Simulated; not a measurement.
## Formation energy and levels of the complex V_Mg-Te_S in MgSc2S4 (Fd-3m)

Charge states of V_Mg-Te_S in MgSc2S4 (Fd-3m), set against the band edges. Model: a cell of 56 host atoms with 1 site emptied and Te put on another atom's site.

Main program and level: unnamed code; place-levels on PBEsol runs: charge-transition levels and formation energies with image-charge correction and potential alignment at the atomic sites.

## (1) The starting structure

The cell holds 55 atoms: 7 Mg, 16 Sc, 31 S and 1 Te. Cell: a = 10.581 Å, b = 10.581 Å, c = 10.581 Å, α = 90.0°, β = 90.0°, γ = 90.0°. It derives from MgSc2S4 (space group Fd-3m). Nearest the centre at fractional (0.317, 0.683, 0.683): Te25 at 1.22 Å, S53 at 3.07 Å, S41 at 3.07 Å, S37 at 3.07 Å, Sc17 at 3.38 Å, Sc11 at 3.38 Å, Sc12 at 3.38 Å, S29 at 3.91 Å.

Screening for the image-charge correction: ε∞ = 6.61, ε0 = 15.67, from a response run on this crystal (DFPT, PBEsol) at that run's own cell.

The cell's shortest repeat is 10.6 Å.

## (2) Charge states

Levels follow from differences of total energies between charge states, each relaxed by itself.

Random displacements of about 0.05 Å break the site symmetry at the start, so that the relaxation can reach a distorted minimum if there is one. Forces are taken at one point at (¼, ¼, ¼). The cell holds 3 electrons more than the neutral one, with a uniform background that keeps it neutral on the whole. The electron count is odd, so at least one spin is unpaired; this run locks the moment at 1 μB.

The sampling was tested on the host first: at the k-points planned (1x1x1 shifted 0.25 0.25 0.25) its energy lies 0.000 eV an atom from the dense-mesh value, under the bound of 0.02 eV set for this test; that bounds the host's error, not the defect's.

One of the inputs; charge, spin and start change from state to state.

File qm3_M1.relax/input.yaml:

```yaml
crystal:
  lattice:
    - [10.58071308, 0.0, 0.0]
    - [0.0, 10.58071308, 0.0]
    - [0.0, 0.0, 10.58071308]
  atoms:
    - { symbol: Mg, position: [0.0, 0.0, 0.0] }
    - { symbol: Mg, position: [0.0, 0.5, 0.5] }
    - { symbol: Mg, position: [0.5, 0.0, 0.5] }
    - { symbol: Mg, position: [0.5, 0.5, 0.0] }
[... 6 atom lines left out ...]
    - { symbol: Sc, position: [0.625, 0.625, 0.625] }
    - { symbol: Sc, position: [0.375, 0.375, 0.625] }
[... 4 atom lines left out ...]
    - { symbol: Sc, position: [0.375, 0.625, 0.375] }
[... 2 atom lines left out ...]
    - { symbol: Sc, position: [0.125, 0.375, 0.875] }
    - { symbol: Sc, position: [0.125, 0.875, 0.375] }
[... 1 atom line left out ...]
    - { symbol: Sc, position: [0.625, 0.875, 0.875] }
[... 1 atom line left out ...]
    - { symbol: Te, position: [0.38308278, 0.61691722, 0.61691722] }
[... 2 atom lines left out ...]
    - { symbol: S, position: [0.36691722, 0.36691722, 0.86691722] }
    - { symbol: S, position: [0.36691722, 0.86691722, 0.36691722] }
[... 7 atom lines left out ...]
    - { symbol: S, position: [0.11691722, 0.61691722, 0.88308278] }
[... 2 atom lines left out ...]
    - { symbol: S, position: [0.38308278, 0.38308278, 0.38308278] }
    - { symbol: S, position: [0.38308278, 0.88308278, 0.88308278] }
[... 2 atom lines left out ...]
    - { symbol: S, position: [0.13308278, 0.36691722, 0.63308278] }
[... 2 atom lines left out ...]
    - { symbol: S, position: [0.63308278, 0.86691722, 0.63308278] }
[... 1 atom line left out ...]
    - { symbol: S, position: [0.13308278, 0.63308278, 0.36691722] }
[... 1 atom line left out ...]
    - { symbol: S, position: [0.63308278, 0.63308278, 0.86691722] }
[... 1 atom line left out ...]
    - { symbol: S, position: [0.11691722, 0.88308278, 0.61691722] }
[... 1 atom line left out ...]
    - { symbol: S, position: [0.61691722, 0.88308278, 0.11691722] }
  host:
    repeats: [1, 1, 1]
    atoms:
      - { symbol: Mg, position: [0.0, 0.0, 0.0] }
      - { symbol: Mg, position: [0.0, 0.5, 0.5] }
      # ... 54 more atoms of the perfect host
total_charge: -3
basis:
  ecutwfc: 420
  xc_grid: 2
hamiltonian:
  xc: pbesol
kpoints:
  mp_grid: { grid: [1, 1, 1], shift: [0.25, 0.25, 0.25] }
magnetization:
  spin_polarized: true
  initial_magnetization: 1
  spin_locking: { lock_magnetization: hard }
scf:
  occupations: { method: fixed }
  max_iter: 80
output:
  forces: true
  charged_corrections:
    epsilon: 6.61
    static_epsilon: 15.67
    defect_position: [0.316541, 0.683459, 0.683459]
relax:
  f_tol: 0.02
  max_steps: 80
  random_displacement: { amplitude: 0.05, seed: 4461 }
checkpoint:
  write: "../qm3_M1.relax.run"
  compress: false
  write_wavefunctions: true
  write_every: 100000
```

The run is started by

```sh
dft run input.yaml --threads 4 --pin off --max-ram 14131MiB --backend cpu --events-out ev --progress --plain --runs-dir out
```

Defect states can disperse in a cell of this size, so the energy is taken again at a 2×2×2 shifted mesh, on the relaxed structure.

The run of this state that the levels use, under PBEsol:

File qm3_M1.point/input.yaml:

```yaml
crystal:
  checkpoint: "../qm3_M1.relax.run"
  host: checkpoint
total_charge: -3
basis:
  ecutwfc: 420
  xc_grid: 2
hamiltonian:
  xc: pbesol
kpoints:
  mp_grid: { grid: [2, 2, 2], shift: [0.5, 0.5, 0.5] }
magnetization:
  spin_polarized: true
  initial_magnetization: 1
  spin_locking: { lock_magnetization: hard }
scf:
  occupations: { method: fermi_dirac, width: 0.01 }
  max_iter: 80
output:
  forces: true
  eigenvalues: true
  charged_corrections:
    epsilon: 6.61
    static_epsilon: 15.67
    defect_position: [0.316541, 0.683459, 0.683459]
  eigenstates: { localisation: true }
  populations: true
  efg: {}
checkpoint:
  read: "../qm3_M1.relax.run"
  write: "../qm3_M1.point.run"
  compress: false
  write_wavefunctions: false
  write_every: 100000
```

Relaxations under PBEsol at one point at (¼, ¼, ¼); times on 4 threads of AMD EPYC 7571, shared host:

```
charge  moment (μB)  occupations        outcome  steps  largest displacement against the far atoms (Å)     time
    −3            1        fixed      converged      7                                            0.42  7.2 min
    −2            0        fixed      converged      5                                            0.43  2.5 min
    −2            2        fixed      converged     31                                            0.50   35 min
    −1            1        fixed      converged      9                                            0.50   10 min
     0            0        fixed  not converged      -                                               -  2.5 min
     0            0  fermi-dirac      converged      9                                            0.56  7.5 min
     0            2        fixed      converged      8                                            0.59  7.6 min
    +1            1        fixed      converged     26                                            1.81   31 min
```

Single points under PBEsol at a 2×2×2 shifted mesh; times on 4 threads of AMD EPYC 7571, shared host:

| charge | moment (μB) | occupations | outcome | time |
| --- | --- | --- | --- | --- |
| −3 | 1 | fermi-dirac | converged | 8.2 min |
| −2 | 0 | fermi-dirac | converged | 3.6 min |
| −2 | 2 | fermi-dirac | converged | 8.9 min |
| −1 | 1 | fermi-dirac | converged | 9.1 min |
| 0 | 0 | fermi-dirac | converged | 6.3 min |
| 0 | 2 | fermi-dirac | converged | 8.5 min |
| +1 | 1 | fermi-dirac | converged | 6.8 min |

Distances (Å) from the ideal centre to the nearest atoms after relaxation with PBEsol:

```
charge  moment (μB)       1.      2.      3.      4.       5.       6.
    −3            1  Te 0.79  S 3.06  S 3.07  S 3.08  Sc 3.39  Sc 3.39
    −2            0  Te 0.79  S 3.05  S 3.08  S 3.08  Sc 3.38  Sc 3.38
    −2            2  Te 0.72  S 3.06  S 3.07  S 3.09  Sc 3.43  Sc 3.46
    −1            1  Te 0.72  S 3.06  S 3.07  S 3.10  Sc 3.43  Sc 3.46
     0            0  Te 0.64  S 3.03  S 3.03  S 3.10  Sc 3.43  Sc 3.49
     0            2  Te 0.62  S 2.99  S 3.00  S 3.09  Sc 3.47  Sc 3.50
    +1            1  Te 1.02  S 2.98  S 3.04  S 3.06  Sc 3.61  Sc 3.63
```

(Part 1 of 2 ends here.)

[Logs are printed without paths, hosts, clocks, repeated set-up lines and the standing remarks that a program may print on its own settings, such as how far it seeks lower states.]

[Hosts, paths, dates, database ids (printed as entryN), source tags and the programs' standing remarks are cut or masked in the printed files.]

[Where a table of states has a column of steps, it counts the stored structures, which are thinned; the runs took as many ionic steps or more.]

[A defect's name tells the site on which it was built; relaxed atoms can leave that site.]

[For some hosts the program warned that the k-mesh of the response run may be too coarse for force constants and the static dielectric constant; such warnings are not shown here.]
